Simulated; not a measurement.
# The substitutional impurity Cu_Ga in GaN (F-43m) at charge 0

Wanted: the geometry of Cu_Ga at charge 0 in GaN (F-43m), and the states that it brings. We take a cell of 54 host atoms with 1 Ga taken out and 1 Cu put in.

Main program and level: unnamed code; plane-wave PAW DFT, r2SCAN; relaxation and single points of a defect supercell.

## (1) The starting structure

The cell holds 54 atoms: 26 Ga, 27 N and 1 Cu. Its edges and angles: a = 9.542 Å, b = 9.542 Å, c = 9.542 Å, α = 60.0°, β = 60.0°, γ = 60.0°. It derives from GaN (space group F-43m). Nearest the centre at fractional (0.333, 0.667, 0.667): Cu35 at 0.00 Å, N30 at 1.95 Å, N18 at 1.95 Å, N34 at 1.95 Å, N36 at 1.95 Å, Ga33 at 3.18 Å, Ga17 at 3.18 Å, Ga29 at 3.18 Å.

Structure file:

```xyz
54
Lattice="0.0000 6.7473 6.7473 6.7473 0.0000 6.7473 6.7473 6.7473 0.0000" Properties=species:S:1:pos:R:3 pbc="T T T"
Ga    0.0000    0.0000    0.0000
N     1.1245    1.1245    1.1245
Ga    2.2491    2.2491    0.0000
N     3.3736    3.3736    1.1245
Ga    4.4982    4.4982    0.0000
N     5.6227    5.6227    1.1245
Ga    2.2491    0.0000    2.2491
N     3.3736    1.1245    3.3736
Ga    4.4982    2.2491    2.2491
N     5.6227    3.3736    3.3736
Ga    6.7473    4.4982    2.2491
N     7.8718    5.6227    3.3736
Ga    4.4982    0.0000    4.4982
N     5.6227    1.1245    5.6227
Ga    6.7473    2.2491    4.4982
N     7.8718    3.3736    5.6227
Ga    8.9964    4.4982    4.4982
N    10.1209    5.6227    5.6227
Ga    0.0000    2.2491    2.2491
N     1.1245    3.3736    3.3736
Ga    2.2491    4.4982    2.2491
N     3.3736    5.6227    3.3736
Ga    4.4982    6.7473    2.2491
N     5.6227    7.8718    3.3736
Ga    2.2491    2.2491    4.4982
N     3.3736    3.3736    5.6227
Ga    4.4982    4.4982    4.4982
N     5.6227    5.6227    5.6227
Ga    6.7473    6.7473    4.4982
N     7.8718    7.8718    5.6227
Ga    4.4982    2.2491    6.7473
N     5.6227    3.3736    7.8718
Ga    6.7473    4.4982    6.7473
N     7.8718    5.6227    7.8718
Cu    8.9964    6.7473    6.7473
N    10.1209    7.8718    7.8718
Ga    0.0000    4.4982    4.4982
N     1.1245    5.6227    5.6227
Ga    2.2491    6.7473    4.4982
N     3.3736    7.8718    5.6227
Ga    4.4982    8.9964    4.4982
N     5.6227   10.1209    5.6227
Ga    2.2491    4.4982    6.7473
N     3.3736    5.6227    7.8718
Ga    4.4982    6.7473    6.7473
N     5.6227    7.8718    7.8718
Ga    6.7473    8.9964    6.7473
N     7.8718   10.1209    7.8718
Ga    4.4982    4.4982    8.9964
N     5.6227    5.6227   10.1209
Ga    6.7473    6.7473    8.9964
N     7.8718    7.8718   10.1209
Ga    8.9964    8.9964    8.9964
N    10.1209   10.1209   10.1209
```

The host's dielectric constants go in as inputs: 6.00 for the electrons alone, 10.56 with the ions, computed on the host (DFPT, PBEsol, on the r2SCAN cell), and a cell off the functional's own equilibrium shifts the ionic part.

The cell's shortest repeat is 9.5 Å.

## (2) Geometry, r2SCAN

Random displacements of about 0.05 Å break the site symmetry at the start, so that the relaxation can reach a distorted minimum if there is one. Forces are taken on a 2×2×2 shifted mesh.

A first try with fixed occupations did not converge (114 cycles in all, 7.9 min). This run has a Fermi–Dirac width of 0.01 eV.

Input file q0.relax_smeared/input.yaml:

```yaml
crystal:
  lattice:
    - [0.0, 6.74729083, 6.74729083]
    - [6.74729083, 0.0, 6.74729083]
    - [6.74729083, 6.74729083, 0.0]
  atoms:
    - { symbol: Ga, position: [0.0, 0.0, 0.0] }
    - { symbol: "N", position: [0.08333333, 0.08333333, 0.08333333] }
    - { symbol: Ga, position: [0.0, 0.0, 0.33333333] }
    - { symbol: "N", position: [0.08333333, 0.08333333, 0.41666667] }
    - { symbol: Ga, position: [0.0, 0.0, 0.66666667] }
    - { symbol: "N", position: [0.08333333, 0.08333333, 0.75] }
    - { symbol: Ga, position: [0.0, 0.33333333, 0.0] }
    - { symbol: "N", position: [0.08333333, 0.41666667, 0.08333333] }
    - { symbol: Ga, position: [0.0, 0.33333333, 0.33333333] }
    - { symbol: "N", position: [0.08333333, 0.41666667, 0.41666667] }
    - { symbol: Ga, position: [0.0, 0.33333333, 0.66666667] }
    - { symbol: "N", position: [0.08333333, 0.41666667, 0.75] }
    - { symbol: Ga, position: [0.0, 0.66666667, 0.0] }
    - { symbol: "N", position: [0.08333333, 0.75, 0.08333333] }
    - { symbol: Ga, position: [0.0, 0.66666667, 0.33333333] }
    - { symbol: "N", position: [0.08333333, 0.75, 0.41666667] }
    - { symbol: Ga, position: [0.0, 0.66666667, 0.66666667] }
    - { symbol: "N", position: [0.08333333, 0.75, 0.75] }
    - { symbol: Ga, position: [0.33333333, 0.0, 0.0] }
    - { symbol: "N", position: [0.41666667, 0.08333333, 0.08333333] }
    - { symbol: Ga, position: [0.33333333, 0.0, 0.33333333] }
    - { symbol: "N", position: [0.41666667, 0.08333333, 0.41666667] }
    - { symbol: Ga, position: [0.33333333, 0.0, 0.66666667] }
    - { symbol: "N", position: [0.41666667, 0.08333333, 0.75] }
    - { symbol: Ga, position: [0.33333333, 0.33333333, 0.0] }
    - { symbol: "N", position: [0.41666667, 0.41666667, 0.08333333] }
    - { symbol: Ga, position: [0.33333333, 0.33333333, 0.33333333] }
    - { symbol: "N", position: [0.41666667, 0.41666667, 0.41666667] }
    - { symbol: Ga, position: [0.33333333, 0.33333333, 0.66666667] }
    - { symbol: "N", position: [0.41666667, 0.41666667, 0.75] }
    - { symbol: Ga, position: [0.33333333, 0.66666667, 0.0] }
    - { symbol: "N", position: [0.41666667, 0.75, 0.08333333] }
    - { symbol: Ga, position: [0.33333333, 0.66666667, 0.33333333] }
    - { symbol: "N", position: [0.41666667, 0.75, 0.41666667] }
    - { symbol: Cu, position: [0.33333333, 0.66666667, 0.66666667] }
    - { symbol: "N", position: [0.41666667, 0.75, 0.75] }
    - { symbol: Ga, position: [0.66666667, 0.0, 0.0] }
    - { symbol: "N", position: [0.75, 0.08333333, 0.08333333] }
    - { symbol: Ga, position: [0.66666667, 0.0, 0.33333333] }
    - { symbol: "N", position: [0.75, 0.08333333, 0.41666667] }
    - { symbol: Ga, position: [0.66666667, 0.0, 0.66666667] }
    - { symbol: "N", position: [0.75, 0.08333333, 0.75] }
    - { symbol: Ga, position: [0.66666667, 0.33333333, 0.0] }
    - { symbol: "N", position: [0.75, 0.41666667, 0.08333333] }
    - { symbol: Ga, position: [0.66666667, 0.33333333, 0.33333333] }
    - { symbol: "N", position: [0.75, 0.41666667, 0.41666667] }
    - { symbol: Ga, position: [0.66666667, 0.33333333, 0.66666667] }
    - { symbol: "N", position: [0.75, 0.41666667, 0.75] }
    - { symbol: Ga, position: [0.66666667, 0.66666667, 0.0] }
    - { symbol: "N", position: [0.75, 0.75, 0.08333333] }
    - { symbol: Ga, position: [0.66666667, 0.66666667, 0.33333333] }
    - { symbol: "N", position: [0.75, 0.75, 0.41666667] }
    - { symbol: Ga, position: [0.66666667, 0.66666667, 0.66666667] }
    - { symbol: "N", position: [0.75, 0.75, 0.75] }
  host:
    repeats: [3, 3, 3]
    atoms:
      - { symbol: Ga, position: [0.0, 0.0, 0.0] }
      - { symbol: "N", position: [0.25, 0.25, 0.25] }
basis:
  ecutwfc: 500
  xc_grid: 2
hamiltonian:
  xc: r2scan
  pseudopotentials: { kind: paw, paw: { folder: soft_1 } }
kpoints:
  mp_grid: { grid: [2, 2, 2], shift: [0.5, 0.5, 0.5] }
scf:
  occupations: { method: fermi_dirac, width: 0.01 }
  max_iter: 60
output:
  forces: true
  charged_corrections:
    epsilon: 6.0
    static_epsilon: 10.56
    defect_position: [0.333333, 0.666667, 0.666667]
relax:
  f_tol: 0.02
  max_steps: 80
  random_displacement: { amplitude: 0.05, seed: 1760 }
checkpoint:
  write: "../q0.relax_smeared.run"
  compress: false
  write_wavefunctions: true
  write_every: 100000
```

Run with:

```console
> dft run input.yaml --threads 4 --pin off --max-ram 15073MiB --backend cpu --events-out ev --progress --plain --runs-dir out
```

Numbers of over 12 decimals in the logs are rounded to 6 here.

Output:

```text
[... repeated set-up lines and file paths are left out, and long positions are rounded to six places ...]
Engine: dft, aarch64-unknown-linux-gnu
Pseudopotentials: kind: paw
Pseudopotential: Ga, paw, valence charge 13, recommended cutoff 500 eV (meta_gga), soft_1/Ga.paw
Pseudopotential: N, paw, valence charge 5, recommended cutoff 500 eV (meta_gga), soft_1/N.paw
Pseudopotential: Cu, paw, valence charge 19, recommended cutoff 500 eV (meta_gga), soft_1/Cu.paw
Functional definition: r2SCAN
  parameter k0 = 0.174
  parameter k1 = 0.065
  parameter a1 = 4.9479
  exchange = r2scan_x(k0 = k0, k1 = k1, a1 = a1)
  correlation = r2scan_c
Crystal: 54 atoms, lattice volume = 614.353 Å³
Basis set: ecut = 500 eV, 15593 PW (Γ), exchange–correlation on 144×144×144 points (8 copies of the dense FFT grid, shifted against one another)
Bands: 300, of which v1, the nominal top of the filled ones, is band 246 counted from 1 (245 counted from 0)
Symmetry: 1 space group operations
k-points: 4 of 8 (time reversal used)
Non-local potential: Ga, projectors of the file, l = 0: 2, l = 1: 2, l = 2: 3, l = 3: 1
Non-local potential: N, projectors of the file, l = 0: 2, l = 1: 2, l = 2: 1
Non-local potential: Cu, projectors of the file, l = 0: 3, l = 1: 2, l = 2: 3, l = 3: 1
PAW form: soft (Blöchl's): semilocal exchange-correlation on the pseudo side does not see the compensation charge
PAW frozen core: Ga, regenerated for the run's functional (the file was generated under x = pbe(κ = 0.804, μ = 0.219515), c = pbe(β = 0.066725))
PAW frozen core: N, regenerated for the run's functional (the file was generated under x = pbe(κ = 0.804, μ = 0.219515), c = pbe(β = 0.066725))
PAW frozen core: Cu, regenerated for the run's functional (the file was generated under x = pbe(κ = 0.804, μ = 0.219515), c = pbe(β = 0.066725))
PAW one-centre angular grid: Ga, 590 points (default); XC on 160 Gauss nodes
PAW one-centre angular grid: N, 302 points (default); XC on 160 Gauss nodes
PAW one-centre angular grid: Cu, 590 points (default); XC on 160 Gauss nodes
Initial density: superposition of atomic densities (chi_scale 0.1, normalization cell, long waves kept (reshape's long-wave potential 0.03 eV rms))
Initial wavefunctions: pseudopotential atomic-orbital guess
Functional: x = r2scan, c = r2scan; τ floored in thin density (d = 2e-4 eV/Å³)
SCF iter   1: F=—  HF=-115611.531290 eV  |F-HF|=—  |Δ(HF+E_count)|=         —  Δρ=1.29e-1  dr2=8.38e1  dr2_τ=7.94e0  ethr=3.10e-3  ⟨swp⟩=5.8  Hψ=3783  notcnv=0  defer=14
preconditioner: auto → Kerker (q_TF=auto, 2.629 Å⁻¹)  [metal: Δε(μ)=0.012 eV  Ē_g=17.514 eV  σ=0.010 eV  W_gap=0.29  n_scr=168 (ndim 8)  ℏωp=33.0 eV  f_vac=0.000  D(μ)=25.11/eV (n_scr^D=180)]
SCF iter   2: F=—  HF=-115599.850325 eV  |F-HF|=—  |Δ(HF+E_count)|=    1.17e1  Δρ=7.74e-2  dr2=2.29e1  dr2_τ=1.11e0  ethr=3.10e-3  ⟨swp⟩=3.0  Hψ=2682  notcnv=0  defer=191
SCF iter   3: F=—  HF=-115601.333770 eV  |F-HF|=—  |Δ(HF+E_count)|=    1.48e0  Δρ=9.25e-2  dr2=3.97e1  dr2_τ=5.33e-1  ethr=3.10e-3  ⟨swp⟩=4.0  Hψ=2494  notcnv=0  defer=191
SCF iter   4: F=—  HF=-115597.416741 eV  |F-HF|=—  |Δ(HF+E_count)|=    3.92e0  Δρ=2.78e-2  dr2=3.16e0  dr2_τ=7.26e-2  ethr=3.10e-3  ⟨swp⟩=2.5  Hψ=2401  notcnv=0  defer=193
SCF iter   5: F=—  HF=-115597.379770 eV  |F-HF|=—  |Δ(HF+E_count)|=   3.70e-2  Δρ=1.48e-2  dr2=1.15e0  dr2_τ=5.47e-2  ethr=6.42e-4  ⟨swp⟩=2.0  Hψ=1628  notcnv=0  defer=193
SCF iter   6: F=—  HF=-115597.449369 eV  |F-HF|=—  |Δ(HF+E_count)|=   6.96e-2  Δρ=1.03e-2  dr2=6.52e-1  dr2_τ=7.62e-2  ethr=2.33e-4  ⟨swp⟩=2.0  Hψ=2267  notcnv=0  defer=193
SCF iter   7: F=—  HF=-115597.384945 eV  |F-HF|=—  |Δ(HF+E_count)|=   6.44e-2  Δρ=5.58e-3  dr2=1.65e-1  dr2_τ=3.93e-3  ethr=1.33e-4  ⟨swp⟩=2.0  Hψ=1896  notcnv=0  defer=193
SCF iter   8: F=—  HF=-115597.396232 eV  |F-HF|=—  |Δ(HF+E_count)|=   1.13e-2  Δρ=4.81e-3  dr2=9.89e-2  dr2_τ=5.88e-3  ethr=3.35e-5  ⟨swp⟩=2.0  Hψ=2014  notcnv=0  defer=193
SCF iter   9: F=—  HF=-115597.395449 eV  |F-HF|=—  |Δ(HF+E_count)|=   7.83e-4  Δρ=4.46e-3  dr2=8.73e-2  dr2_τ=3.71e-3  ethr=2.01e-5  ⟨swp⟩=2.0  Hψ=1426  notcnv=0  defer=193
SCF iter  10: F=—  HF=-115597.389599 eV  |F-HF|=—  |Δ(HF+E_count)|=   5.85e-3  Δρ=9.03e-4  dr2=5.97e-3  dr2_τ=1.84e-4  ethr=1.77e-5  ⟨swp⟩=2.0  Hψ=1032  notcnv=0  defer=193
SCF iter  11: F=—  HF=-115597.389572 eV  |F-HF|=—  |Δ(HF+E_count)|=   2.65e-5  Δρ=4.90e-4  dr2=1.45e-3  dr2_τ=9.01e-6  ethr=1.21e-6  ⟨swp⟩=2.0  Hψ=1237  notcnv=0  defer=193
SCF iter  12: F=—  HF=-115597.389696 eV  |F-HF|=—  |Δ(HF+E_count)|=   1.23e-4  Δρ=2.36e-4  dr2=8.57e-4  dr2_τ=9.52e-6  ethr=2.95e-7  ⟨swp⟩=2.0  Hψ=1995  notcnv=0  defer=193
SCF iter  13: F=—  HF=-115597.389671 eV  |F-HF|=—  |Δ(HF+E_count)|=   2.50e-5  Δρ=1.87e-4  dr2=3.75e-4  dr2_τ=2.48e-5  ethr=1.74e-7  ⟨swp⟩=2.0  Hψ=2087  notcnv=0  defer=193
SCF iter  14: F=—  HF=-115597.389591 eV  |F-HF|=—  |Δ(HF+E_count)|=   7.91e-5  Δρ=2.01e-4  dr2=3.21e-4  dr2_τ=2.02e-6  ethr=7.63e-8  ⟨swp⟩=2.0  Hψ=1995  notcnv=0  defer=193
SCF iter  15: F=—  HF=-115597.389574 eV  |F-HF|=—  |Δ(HF+E_count)|=   1.74e-5  Δρ=7.37e-5  dr2=8.15e-5  dr2_τ=1.42e-6  ethr=6.52e-8  ⟨swp⟩=2.0  Hψ=1134  notcnv=0  defer=193
SCF iter  16: F=—  HF=-115597.389561 eV  |F-HF|=—  |Δ(HF+E_count)|=   1.35e-5  Δρ=5.59e-5  dr2=2.47e-5  dr2_τ=9.85e-7  ethr=1.66e-8  ⟨swp⟩=2.0  Hψ=1300  notcnv=0  defer=193
SCF iter  17: F=—  HF=-115597.389560 eV  |F-HF|=—  |Δ(HF+E_count)|=   7.22e-7  Δρ=4.79e-5  dr2=1.23e-5  dr2_τ=7.30e-7  ethr=2.03e-9  ⟨swp⟩=3.0  Hψ=3188  notcnv=0
SCF iter  18: F=-115597.389557 eV  HF=-115597.389560 eV  |F-HF|=3.47e-6  |Δ(HF+E_count)|=   5.08e-7  Δρ=2.78e-5  dr2=4.11e-6  dr2_τ=2.85e-7  ethr=2.03e-9  ⟨swp⟩=3.0  Hψ=3188  notcnv=0
SCF 1 converged in 18 iterations: F = -115597.389557 eV  dr2 = 4.11e-6
  greatest PAW one-centre occupation: 1.001 electrons in one spin orbital (limit 2), on the Cu atom at site 34 (counted from 0), in its partial waves of l = 0
relax step   1: F+E_penalty+E_count = -115597.38955682 eV  Δ(F+E_penalty+E_count) = +0.000e0 eV  max|allowed force component| = 1.666e0 eV/Å  Δτ_max = 0.0000 Å  (18 SCF iters, dr2 threshold 1.00e-5 eV, accepted)
[... the SCF cycles and remarks between the steps are left out from here to the last step ...]
relax step   2: F+E_penalty+E_count = -115598.29957084 eV  Δ(F+E_penalty+E_count) = -9.100e-1 eV  max|allowed force component| = 8.907e-1 eV/Å  Δτ_max = 0.0452 Å  (11 SCF iters, dr2 threshold 1.00e-4 eV, accepted)
relax step   3: F+E_penalty+E_count = -115598.62264791 eV  Δ(F+E_penalty+E_count) = -3.231e-1 eV  max|allowed force component| = 9.590e-2 eV/Å  Δτ_max = 0.0501 Å  (13 SCF iters, dr2 threshold 4.96e-5 eV, accepted)
relax step   4: F+E_penalty+E_count = -115598.62540938 eV  Δ(F+E_penalty+E_count) = -2.761e-3 eV  max|allowed force component| = 3.831e-2 eV/Å  Δτ_max = 0.0097 Å  (10 SCF iters, dr2 threshold 5.75e-7 eV, accepted)
SCF iter   1: F=—  HF=-115598.625167 eV  |F-HF|=—  |Δ(HF+E_count)|=         —  Δρ=8.51e-4  dr2=3.05e-3  dr2_τ=1.74e-3  ethr=1.11e-5  ⟨swp⟩=4.0  Hψ=1977  notcnv=0  defer=195
SCF iter   2: F=—  HF=-115598.626189 eV  |F-HF|=—  |Δ(HF+E_count)|=   1.02e-3  Δρ=1.05e-3  dr2=5.23e-3  dr2_τ=4.34e-4  ethr=6.19e-7  ⟨swp⟩=2.0  Hψ=2366  notcnv=0  defer=195
SCF iter   3: F=—  HF=-115598.625965 eV  |F-HF|=—  |Δ(HF+E_count)|=   2.24e-4  Δρ=4.93e-4  dr2=1.29e-3  dr2_τ=5.34e-5  ethr=6.19e-7  ⟨swp⟩=2.0  Hψ=1871  notcnv=0  defer=195
SCF iter   4: F=—  HF=-115598.625919 eV  |F-HF|=—  |Δ(HF+E_count)|=   4.61e-5  Δρ=2.08e-4  dr2=2.54e-4  dr2_τ=1.67e-5  ethr=2.62e-7  ⟨swp⟩=2.0  Hψ=1010  notcnv=0  defer=195
SCF iter   5: F=—  HF=-115598.625904 eV  |F-HF|=—  |Δ(HF+E_count)|=   1.52e-5  Δρ=7.87e-5  dr2=2.42e-5  dr2_τ=3.83e-6  ethr=5.15e-8  ⟨swp⟩=2.0  Hψ=1113  notcnv=0  defer=195
SCF iter   6: F=—  HF=-115598.625869 eV  |F-HF|=—  |Δ(HF+E_count)|=   3.53e-5  Δρ=3.56e-5  dr2=5.50e-6  dr2_τ=1.69e-7  ethr=4.93e-9  ⟨swp⟩=2.0  Hψ=1015  notcnv=0  defer=195
SCF iter   7: F=—  HF=-115598.625871 eV  |F-HF|=—  |Δ(HF+E_count)|=   2.31e-6  Δρ=5.06e-5  dr2=1.51e-5  dr2_τ=8.74e-7  ethr=1.12e-9  ⟨swp⟩=2.0  Hψ=1993  notcnv=0  defer=195  recentre
SCF iter   8: F=—  HF=-115598.625870 eV  |F-HF|=—  |Δ(HF+E_count)|=   9.45e-7  Δρ=1.23e-5  dr2=8.57e-7  dr2_τ=4.05e-8  ethr=1.12e-9  ⟨swp⟩=2.0  Hψ=1992  notcnv=0  defer=195
SCF iter   9: F=-115598.625870 eV  HF=-115598.625870 eV  |F-HF|=1.10e-8  |Δ(HF+E_count)|=   1.96e-8  Δρ=2.71e-6  dr2=3.70e-8  dr2_τ=1.20e-9  ethr=2.03e-11  ⟨swp⟩=3.0  Hψ=3217  notcnv=0
SCF 5 converged in 9 iterations: F = -115598.625870 eV  dr2 = 3.70e-8
relax step   5: F+E_penalty+E_count = -115598.62587008 eV  Δ(F+E_penalty+E_count) = -4.607e-4 eV  max|allowed force component| = 1.463e-2 eV/Å  Δτ_max = 0.0038 Å  (9 SCF iters, accepted)
NSCF: frozen V_eff on 4 k-points
the band table was solved once a step of the walk had ended and its energy, with any forces and stress, was formed, with the checks that follow a solve (4339 applications of the Hamiltonian). They found nothing against the state; [...]
iter 1 solved again at ethr=7.54e-12 eV; its pass at ethr=3.10e-3 eV (dr2=3.71e-8 eV) is discarded
SCF iter   1: F=—  HF=-115598.625870 eV  |F-HF|=—  |Δ(HF+E_count)|=         —  Δρ=2.71e-6  dr2=3.68e-8  dr2_τ=1.20e-9  ethr=7.54e-12  ⟨swp⟩=1.0  Hψ=3328  notcnv=0
SCF iter   2: F=—  HF=-115598.625870 eV  |F-HF|=—  |Δ(HF+E_count)|=   2.02e-8  Δρ=4.39e-6  dr2=1.12e-7  dr2_τ=6.07e-9  ethr=7.48e-12  ⟨swp⟩=3.0  Hψ=3188  notcnv=0  recentre
SCF iter   3: F=—  HF=-115598.625870 eV  |F-HF|=—  |Δ(HF+E_count)|=   4.44e-9  Δρ=4.86e-6  dr2=1.29e-7  dr2_τ=7.29e-9  ethr=7.48e-12  ⟨swp⟩=2.0  Hψ=1878  notcnv=0
SCF iter   4: F=-115598.625870 eV  HF=-115598.625870 eV  |F-HF|=7.73e-9  |Δ(HF+E_count)|=   2.74e-9  Δρ=1.27e-6  dr2=8.58e-9  dr2_τ=8.17e-10  ethr=7.48e-12  ⟨swp⟩=2.0  Hψ=3207  notcnv=0
SCF 6 converged in 4 iterations: F = -115598.625870 eV  dr2 = 8.58e-9
NSCF: frozen V_eff on 4 k-points
the band table was solved once a step of the walk had ended and its energy, with any forces and stress, was formed, with the checks that follow a solve (3631 applications of the Hamiltonian). They found nothing against the state; [...]
SCF converged after 4 iterations
Free energy (F): -115598.625870 eV
Harris-Foulkes:  -115598.625870 eV  (|F-HF|=7.73e-9)
Internal energy: -115598.608003 eV  (E = F + TS)
E sigma→0 (E₀):  -115598.616937 eV
Entropy (-TS):   -0.017867 eV (-0.331 meV/atom)
Fermi energy:    9.866549 eV
--- Per-component energies (eV) ---
  E_band       = -899.000056
  E_kinetic    = 6632.578828
  E_local      = -42545.970089  (includes V_loc(G=0)·N_el)
  E_nonlocal   = -452.525030
  E_hartree    = 25806.636264
  E_xc         = -3131.561525
  E_vxc        = -3812.148422  (∫ρ·V_xc dr)
  E_paw        = -57628.058445  (= ΣΔE_a)
  E_vpaw       = -12543.330562  (= ΣTr[D̂ρ^β])
  E_aug_tail   = 0.000870  (compensation charges beyond the density's cutoff)
  E_vtau       = 209.119305  (kinetic-family band-sum trace: ∫τ·v_τ [+ j·A + Jᵃ·Aᵃ] dr)
  E_ewald      = -44261.629821
  E_core_change = -18.079055  (= ΣΔE_core)
  E_smearing   = -0.017867  (= −TS)
  E_closure    = -0.000000  (closes the sum)
  Σ components = -115598.625870   (vs F -115598.625870, Δ=0.00e0)
--- Forces (eV/Å), atoms counted from 1 ---
  atom   1  Ga    -0.00037869     0.00161981     0.00070205
  atom   2  N      0.00018307     0.00020780    -0.00070960
  [... 14 atoms left out ...]
  atom  17  Ga     0.00069706     0.00198358     0.00288803
  atom  18  N     -0.00668367    -0.01196103    -0.00711298
  [... 6 atoms left out ...]
  atom  25  Ga     0.00048333     0.00099051     0.00097441
  [... 3 atoms left out ...]
  atom  29  Ga    -0.00000419    -0.00400625     0.00072947
  atom  30  N      0.00169847    -0.00021920    -0.00392501
  [... 2 atoms left out ...]
  atom  33  Ga    -0.00153241    -0.00289020    -0.00088352
  atom  34  N      0.00339186    -0.00422548    -0.00010694
  atom  35  Cu     0.00426800     0.00976983     0.00400802
  atom  36  N     -0.01470195    -0.00287357    -0.00188578
  [... 10 atoms left out ...]
  atom  47  Ga     0.00103753    -0.00143130     0.00151018
  [... 7 atoms left out ...]
  max |Σ_I F_I| component: 2.79e-3 eV/Å
--- Band table (eV) ---
  k-point 0: bands = ["-106.3681", "-62.2699", "-62.2247", "-62.0345", [... 292 left out ...] "18.6723", "18.9150", "18.9761", "19.3849"]
  k-point 1: bands = ["-106.3681", "-62.2699", "-62.2247", "-62.0345", [... 292 left out ...] "18.5178", "18.5239", "19.0888", "19.3157"]
  [... further k-points left out ...]
--- Relaxed structure (5 steps of the walk, 5 accepted, 0 SCFs on fresh bases) ---
  F+E_penalty+E_count = -115598.62587008 eV   max|allowed force component| = 1.463e-2 eV/Å
  atoms:
    - { symbol: Ga, position: [0.000108, 0.000358, 0.000110] }
    - { symbol: N, position: [0.083497, 0.083692, 0.083458] }
    [... 14 atoms left out ...]
    - { symbol: Ga, position: [0.000926, 0.666630, 0.666435] }
    - { symbol: N, position: [0.079054, 0.751508, 0.751397] }
    [... 6 atoms left out ...]
    - { symbol: Ga, position: [0.333110, 0.335368, -0.000889] }
    [... 3 atoms left out ...]
    - { symbol: Ga, position: [0.333077, 0.334129, 0.666063] }
    - { symbol: N, position: [0.417881, 0.412396, 0.750377] }
    [... 2 atoms left out ...]
    - { symbol: Ga, position: [0.333119, 0.666274, 0.333947] }
    - { symbol: N, position: [0.418024, 0.750630, 0.412113] }
    - { symbol: Cu, position: [0.333570, 0.666886, 0.666544] }
    - { symbol: N, position: [0.417830, 0.752663, 0.752289] }
    [... 10 atoms left out ...]
    - { symbol: Ga, position: [0.666335, 0.335092, 0.666139] }
    [... 7 atoms left out ...]
```

It took 7.7 min on 4 threads of Arm Neoverse V2, shared host; peak memory 5.3 GiB; 30 min of CPU time.

[end of part 1 of 2]

[Logs are printed without paths, hosts, clocks, repeated set-up lines and the standing remarks that a program may print on its own settings, such as how far it seeks lower states.]

[Hosts, paths, dates, database ids (printed as entryN), source tags and the programs' standing remarks are cut or masked in the printed files.]

[A defect's name tells the site on which it was built; relaxed atoms can leave that site.]

[For some hosts the program warned that the k-mesh of the response run may be too coarse for force constants and the static dielectric constant; such warnings are not shown here.]
